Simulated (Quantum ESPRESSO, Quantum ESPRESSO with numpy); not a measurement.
# BeSe: polar coupling, polarons and model mobilities

Aim: how strongly do carriers in BeSe couple to the lattice, and what mobility can be expected? The cell was relaxed beforehand at this level; its volume lies 0.9 % over that of the starting entry.

Main program and level: Quantum ESPRESSO 7.5; DFT LDA, scalar-relativistic, plane waves, GBRV ultrasoft pseudopotentials.

The database entry behind the starting cell differs from later determinations by our own check (about 1.3 % short), so it need not match the best structure at ambient conditions.

### 1. The structure

It takes space group F-43m (No. 216, cubic). Conventional cell: a = 5.085 Å, b = 5.085 Å, c = 5.085 Å, α = 90.00°, β = 90.00°, γ = 90.00°. Nearest to Be lie 4 Se at 2.20 Å. Se has 4 Be at 2.20 Å nearest. Farther neighbours and most contacts between anions are not listed.

### 2. Ground state

The self-consistent density of the unstrained cell, on which its band runs build.

Contents of scf.in:

```
&control
   calculation = 'scf'
   prefix = 'x'
   outdir = './tmp'
   pseudo_dir = './pseudo'
   tprnfor = .true.
   tstress = .true.
/
&system
   ibrav = 0
   nat = 2
   ntyp = 2
   ecutwfc = 45.0
   ecutrho = 270.0
   occupations = 'fixed'
   nbnd = 7
/
&electrons
   conv_thr = 1.0d-12
   mixing_beta = 0.7
   electron_maxstep = 100
/
ATOMIC_SPECIES
 Be      9.0122  Be.upf
 Se     78.9710  Se.upf
CELL_PARAMETERS angstrom
     0.000000000    2.542290231    2.542290231
     2.542290231    0.000000000    2.542290231
     2.542290231    2.542290231    0.000000000
ATOMIC_POSITIONS crystal
 Be     0.000000000   0.000000000   0.000000000
 Se     0.250000000   0.250000000   0.250000000
K_POINTS automatic
 8 8 8 0 0 0
```

Run with:

```console
> OMP_NUM_THREADS=1 mpirun -n 4 pw.x -nk 4 -in scf.in > scf.out
```

Output:

```text
Program PWSCF v.7.5

     This program is part of the open-source Quantum ESPRESSO suite
     for quantum simulation of materials; please cite
         "P. Giannozzi et al., J. Phys.:Condens. Matter 21 395502 (2009);
         "P. Giannozzi et al., J. Phys.:Condens. Matter 29 465901 (2017);
         "P. Giannozzi et al., J. Chem. Phys. 152 154105 (2020);
     in publications or presentations arising from this work. More details at

     Message from routine setup:
[...]
Total force =     0.000000     Total SCF correction =     0.000000

     Computing stress (Cartesian axis) and pressure

          total   stress  (Ry/bohr**3)                   (kbar)     P=        0.04
   0.00000025   0.00000000   0.00000000            0.04        0.00        0.00
   0.00000000   0.00000025   0.00000000            0.00        0.04        0.00
   0.00000000   0.00000000   0.00000025            0.00        0.00        0.04

     Writing all to output data dir ./tmp/x.save/ :
     XML data file, charge density, pseudopotentials, collected wavefunctions

   JOB DONE.
[key lines of the parts left out:]
!    total energy              =     -71.30279524 Ry
convergence has been achieved in   8 iterations
```

Wall time 2.9 s (4 MPI ranks of Arm Neoverse V1, shared host); peak memory 0.08 GiB.

This step gave:

```yaml
free_energy: -970.1240 eV
energy_per_atom: -485.0620 eV
volume_per_atom: 16.43 Å³
pressure: 0.004 GPa
gap_on_the_ground_state_mesh: 2.392 eV
```

At this level the gap is 2.39 eV on the k-mesh of the self-consistent run, which can miss the band edges.

### 3. Effective masses

The curvature is taken from levels at small steps around each extremum, in 13 directions and at two step lengths.

Contents of bands.in:

```
&control
  verbosity = 'high'
   calculation = 'bands'
   prefix = 'x'
   outdir = './tmp'
   pseudo_dir = './pseudo'
/
&system
  nbnd = 13
   ibrav = 0
   nat = 2
   ntyp = 2
   ecutwfc = 45.0
   ecutrho = 270.0
   occupations = 'fixed'
/
&electrons
  diago_full_acc = .true.
  diago_thr_init = 1.0d-9
   conv_thr = 1.0d-12
   mixing_beta = 0.7
   electron_maxstep = 100
/
ATOMIC_SPECIES
 Be      9.0122  Be.upf
 Se     78.9710  Se.upf
CELL_PARAMETERS angstrom
     0.000000000    2.542290231    2.542290231
     2.542290231    0.000000000    2.542290231
     2.542290231    2.542290231    0.000000000
ATOMIC_POSITIONS crystal
 Be     0.000000000   0.000000000   0.000000000
 Se     0.250000000   0.250000000   0.250000000
K_POINTS crystal
 106
   0.000000000 -0.500000000 -0.500000000 1
   0.000000000 -0.483815278 -0.483815278 1
   0.016184722 -0.500000000 -0.483815278 1
   0.016184722 -0.483815278 -0.500000000 1
   0.011444327 -0.488555673 -0.477111346 1
  -0.011444327 -0.488555673 -0.500000000 1
   0.011444327 -0.477111346 -0.488555673 1
  -0.011444327 -0.500000000 -0.488555673 1
      [... 98 more points cut here ...]
```

Run with:

```console
> OMP_NUM_THREADS=1 mpirun -n 4 pw.x -nk 4 -in bands.in > bands.out
```

Output:

```text
[banner, memory and clock lines left out]
Program PWSCF v.7.5

     Atomic positions and unit cell read from directory:
     ./tmp/x.save/

     Message from routine setup:
     using ibrav=0 with symmetry is DISCOURAGED, use correct ibrav instead

     G-vector sticks info

     bravais-lattice index     =            0
     lattice parameter (alat)  =       6.7942  a.u.
     unit-cell volume          =     221.7696 (a.u.)^3
     number of atoms/cell      =            2
     number of atomic types    =            2
     number of electrons       =        10.00
[...]
k =-0.7071 0.0229-0.0000 (  1126 PWs)   bands (ev):

   -92.2813  -6.5683   0.3538   2.7899   2.7910   8.0117   9.7550  17.4294
    17.4419  20.4248  20.4294  22.0964  22.2116

          k =-0.7071 0.0000 0.0229 (  1126 PWs)   bands (ev):

   -92.2813  -6.5683   0.3538   2.7899   2.7910   8.0117   9.7550  17.4294
    17.4419  20.4248  20.4294  22.0964  22.2116

     [... levels at further points cut ...]
          k = 0.0099-0.0099-0.0099 (  1139 PWs)   bands (ev):

   -92.2814  -8.4703   5.5731   5.5932   5.5932  10.0286  10.5436  10.5436
    10.5531  17.6585  18.2882  18.2882  20.1251

     XML data file, pseudopotentials, collected wavefunctions
```

Run time: 9.6 s. Hardware: 4 MPI ranks; peak memory 0.09 GiB.

Numbers from this step:

| Item | Value |
| --- | --- |
| gap | 2.392 eV |
| least direct gap at the extrema | 4.423 eV |

Principal masses from central differences at 0.008 and 0.03 1/Å; none where several bands meet, where no mass tensor could be fitted or where the gap at the point is too small for a parabola; 0.04 and 0.08 1/Å away from Γ, extrapolated to zero step, since the plane-wave count jumps with k. Band extrema:

```csv
band,point,k1,k2,k3,valleys in the zone,degeneracy,E - E_VBM (eV),direct gap there (eV),m1 (m_e),m2 (m_e),m3 (m_e),DOS mass of one valley (m_e),conductivity mass (m_e),non-parabolicity (1/eV)
conduction,X,0,-0.5,-0.5,3,1,2.392,5.188,0.257,0.257,0.832,0.38,0.334,-
valence,Γ,0,0,0,1,3,0,4.423,-,-,-,-,-,-
```

The refined gap is 2.392 eV, within a few meV of the value on the ground-state mesh. The valence top is threefold here, which spin–orbit coupling would split.

### 4. Deformation potentials

Levels of different cells share no zero. Differences between bands need none; single edges are taken against the potential at the nuclei and a deep semicore band.

This step: DFT LDA, scalar-relativistic, plane waves, GBRV ultrasoft pseudopotentials (Quantum ESPRESSO with numpy post-processing).

This step gave:

```
bulk modulus                            : 84.4 GPa
conduction volume potential             : 4.543 eV, from the deepest semicore band
valence volume potential                : 2.327 eV, from the deepest semicore band
C11                                     : 138.5 GPa
C12                                     : 57 GPa
C44                                     : 70.7 GPa
shear deformation potential b           : -1.865 eV (Bir-Pikus, valence band at Γ)
shear deformation potential d           : -4.798 eV (Bir-Pikus, valence band at Γ)
Ξu of the X valleys                     : 7.204 eV, Herring-Vogt Xi_u of that conduction valley
effective acoustic potentials           : 6.66, 6.85 eV, electrons and holes, as the scattering model takes them: the volume part, with a shear part where a uniaxial potential or b and d were obtained; below cubic symmetry the r.m.s. over the strain directions that were run, each counted once
volume deformation potential of the gap : 2.216 eV, dE_gap/dlnV
pressure coefficient of the gap         : -26.3 meV/GPa
```

Central differences at +-0.01; hydro per unit volume strain; trig: xy = yz = xz; mean over a degenerate set; potential at the nuclei: smooth potential under a Gaussian of 0.2 Å, mean over atoms; neither reference gives absolute potentials. Deformation, by row:

```csv
strain,band,point,kx (Å⁻¹),ky (Å⁻¹),kz (Å⁻¹),"dE/d(strain), from the electrostatic potential at the nuclei (eV)",the same from the deepest semicore band (eV),lowest branch less the mean (eV),highest branch less the mean (eV)
hydro,conduction,X,-1.236,0,0,2.963,4.543,-,-
hydro,valence,Γ,0,0,0,0.747,2.327,0,0
zz,conduction,X,-1.236,0,0,0.561,2.144,-,-
zz,conduction,X,0,0,-1.236,7.766,9.349,-,-
zz,valence,Γ,0,0,0,0.749,2.332,-3.731,1.865
trig,conduction,X,-1.236,0,0,0.047,0.043,-,-
trig,valence,Γ,0,0,0,-0.002,-0.006,-16.62,8.31
```

One per cent more volume, by uniform scaling, moves the gap of 2.39 eV by +22 meV.

### 5. Zone-centre phonons and dielectric response

The response to fields and displacements at Γ gives ε∞, the Born charges and the optical modes.

This step: DFT LDA, scalar-relativistic, plane waves, GBRV ultrasoft pseudopotentials (Quantum ESPRESSO 7.5).

Contents of ph.in:

```
phonons
&inputph
   prefix = 'x'
   outdir = './tmp'
   fildyn = 'g.dyn'
   tr2_ph = 1.0d-16
   epsil = .true.
/
0.000000000 0.000000000 0.000000000
```

scf.in is that of step 2.

Run with:

```console
> OMP_NUM_THREADS=1 mpirun -n 4 ph.x -nk 4 -in ph.in > ph.out
```

Output:

```text
[banner, memory and clock lines left out]
Program PHONON v.7.5

     ./tmp/x.save/

     IMPORTANT: XC functional enforced from input :
     Exchange-correlation= PZ
                           (   1   1   0   0   0   0   0)
     Any further DFT definition will be discarded
     Please, verify this is what you really want

     G-vector sticks info

     Reading collected, re-writing distributed wavefunctions in ./tmp/

     Number and degeneracy of irreps per q-point
       N         xq(1)         xq(2)         xq(3)   N irreps
[...]
freq (    1) =      -0.074224 [THz] =      -2.475861 [cm-1]
     freq (    2) =      -0.074224 [THz] =      -2.475861 [cm-1]
     freq (    3) =      -0.074224 [THz] =      -2.475861 [cm-1]
     freq (    4) =      15.682019 [THz] =     523.095846 [cm-1]
     freq (    5) =      15.682019 [THz] =     523.095846 [cm-1]
     freq (    6) =      15.682019 [THz] =     523.095846 [cm-1]
 **************************************************************************

     Mode symmetry, T_d (-43m)  point group:

     freq (   1-   3) =         -2.5  [cm-1]   --> T_2  G_15 P_4   I+R
     freq (   4-   6) =        523.1  [cm-1]   --> T_2  G_15 P_4   I+R
```

Run time: 35 s. Hardware: 4 MPI ranks; peak memory 0.25 GiB.

This step gave:

```yaml
gamma_frequencies: -2.48, -2.48, -2.48, 523.1, 523.1, 523.1 cm⁻¹ (negative: imaginary), no sum rule, no LO-TO term
gamma_symmetry: T_2 G_15 P_4 I+R, T_2 G_15 P_4 I+R, T_2 G_15 P_4 I+R, T_2 G_15 P_4 I+R, T_2 G_15 P_4 I+R, T_2 G_15 P_4 I+R
```

ε∞:

```
6.20 0.00 0.00
0.00 6.20 0.00
0.00 0.00 6.20
```

Born charge (rows field, columns displacement), before the sum rule (e), principal values of the symmetric part by kind of site:

| atom | atoms with these values | low | middle | high | mean |
| --- | --- | --- | --- | --- | --- |
| Be1 | 1 | 1.49 | 1.49 | 1.49 | 1.49 |
| Se2 | 1 | -1.49 | -1.49 | -1.49 | -1.49 |

In full for Se2:

```
-1.49  0.00  0.00
 0.00 -1.49  0.00
 0.00  0.00 -1.49
```

Normalised displacements of the dynamical-matrix file; no sum rule. The modes at Γ (shares of kinetic energy by element, %):

| mode | frequency (cm⁻¹) | symmetry | Be % | Se % |
| --- | --- | --- | --- | --- |
| 1 | -2.5 | T_2 G_15 P_4 I+R | 10 | 90 |
| 2 | -2.5 | T_2 G_15 P_4 I+R | 10 | 90 |
| 3 | -2.5 | T_2 G_15 P_4 I+R | 10 | 90 |
| 4 | 523.1 | T_2 G_15 P_4 I+R | 90 | 10 |
| 5 | 523.1 | T_2 G_15 P_4 I+R | 90 | 10 |
| 6 | 523.1 | T_2 G_15 P_4 I+R | 90 | 10 |

Displacements in mode 6 (523.1 cm⁻¹), the largest set to 1:
```
Be1  0.87  1.00  0.00
Se2 -0.10 -0.11  0.00
```

The ε∞ is isotropic, 6.20. Mean Born charge (rows field, columns displacement), before the sum rule: Be1 1.49, Se2 -1.49 e.

### 6. Modes, infrared intensities and the static constant

The dynamical matrix is diagonalised with the sum rule, and the modes' dipoles give the ionic part of the static constant.

Contents of dynmat.in:

```
&input
   fildyn = 'g.dyn'
   asr = 'simple'
   fileig = 'dynmat.eig'
   lperm = .true.
/
```

Run with:

```console
> dynmat.x -in dynmat.in > dynmat.out
```

Output:

```text
[banner, memory and clock lines left out]
Program DYNMAT v.7.5

     Reading Dynamical Matrix from file g.dyn
     ...Force constants read
     ...epsilon and Z* read
     A direction for q was not specified:TO-LO splitting will be absent

     Polarizability (A^3 units)
     multiply by 0.366014 for Clausius-Mossotti correction
        13.589369    0.000000    0.000000
         0.000000   13.589369    0.000000
         0.000000    0.000000   13.589369

     IR activities are in (D/A)^2/amu units

# mode   [cm-1]    [THz]      IR
    1     -0.00   -0.0000    0.0000
    2      0.00    0.0000    0.0000
    3      0.00    0.0000    0.0000
    4    522.93   15.6772    6.3565
    5    522.93   15.6772    6.3565
    6    522.93   15.6772    6.3565

Electronic dielectric permittivity tensor (relative, adimensional)
[...]
... with zone-center polar mode contributions
[...]
-0.000000    7.705011   -0.000000
         0.000000   -0.000000    7.705011
```

It took 0.46 s on 1 thread; peak memory 0.25 GiB.

This step gave:

| Item | Value |
| --- | --- |
| frequencies | 0, 0, 0, 522.9, 522.9, 522.9 cm⁻¹ |

Unit eigenvectors of the mass-weighted matrix after the sum rule; no LO-TO term. Modes at Γ, with each element's share of the kinetic energy:

```csv
mode,frequency (cm⁻¹),symmetry,Be %,Se %
1,0.0,T_2 G_15 P_4 I+R,10,90
2,0.0,T_2 G_15 P_4 I+R,10,90
3,0.0,T_2 G_15 P_4 I+R,10,90
4,522.9,T_2 G_15 P_4 I+R,90,10
5,522.9,T_2 G_15 P_4 I+R,90,10
6,522.9,T_2 G_15 P_4 I+R,90,10
```

Each mode apart, no LO-TO term. Infrared lines, with heights relative to the strongest:

| position (cm⁻¹) | lines merged | label | IR intensity, relative |
| --- | --- | --- | --- |
| 523 | 3 | T_2 G_15 P_4 I+R | 100 |

ε₀ (ions relaxed, fixed cell):

```
7.71 0.00 0.00
0.00 7.71 0.00
0.00 0.00 7.71
```

The highest mode in this list at Γ, 522.9 cm⁻¹, is mostly motion of Be (90 % of the kinetic energy). The strongest infrared line lies at 523 cm⁻¹ (T_2 G_15 P_4 I+R).

### 7. Zone-centre modes with the field of longitudinal waves

Contents of dynmat.in:

```
&input
   fildyn = 'g.dyn'
   asr = 'simple'
   fileig = 'dynmat.eig'
   q(1) = 1.0
   q(2) = 0.0
   q(3) = 0.0
/
```

Run with:

```console
> dynmat.x -in dynmat.in > dynmat.out
```

Output:

```text
[banner, memory and clock lines left out]
Program DYNMAT v.7.5

     Reading Dynamical Matrix from file g.dyn
     ...Force constants read
     ...epsilon and Z* read

     Polarizability (A^3 units)
     multiply by 0.366014 for Clausius-Mossotti correction
        13.589369    0.000000    0.000000
         0.000000   13.589369    0.000000
         0.000000    0.000000   13.589369

     IR activities are in (D/A)^2/amu units

# mode   [cm-1]    [THz]      IR
    1     -0.00   -0.0000    0.0000
    2     -0.00   -0.0000    0.0000
    3      0.00    0.0000    0.0000
    4    522.93   15.6772    6.3565
    5    522.93   15.6772    6.3565
    6    583.13   17.4817    6.3565
```

Elapsed: 0.45 s, on 1 thread; peak memory 0.25 GiB.

This step gave:

```yaml
frequencies: 0, 0, 0, 522.9, 522.9, 583.1 cm⁻¹
```

(Part 1 of 2 ends here.)

[Launcher and loader lines and one remark on files are left out of these logs.]

[Logs are printed without paths, hosts, clocks, repeated set-up lines and the standing remarks that a program may print on its own settings, such as how far it seeks lower states.]

[Hosts, paths, dates, database ids (printed as entryN), source tags and the programs' standing remarks are cut or masked in the printed files.]
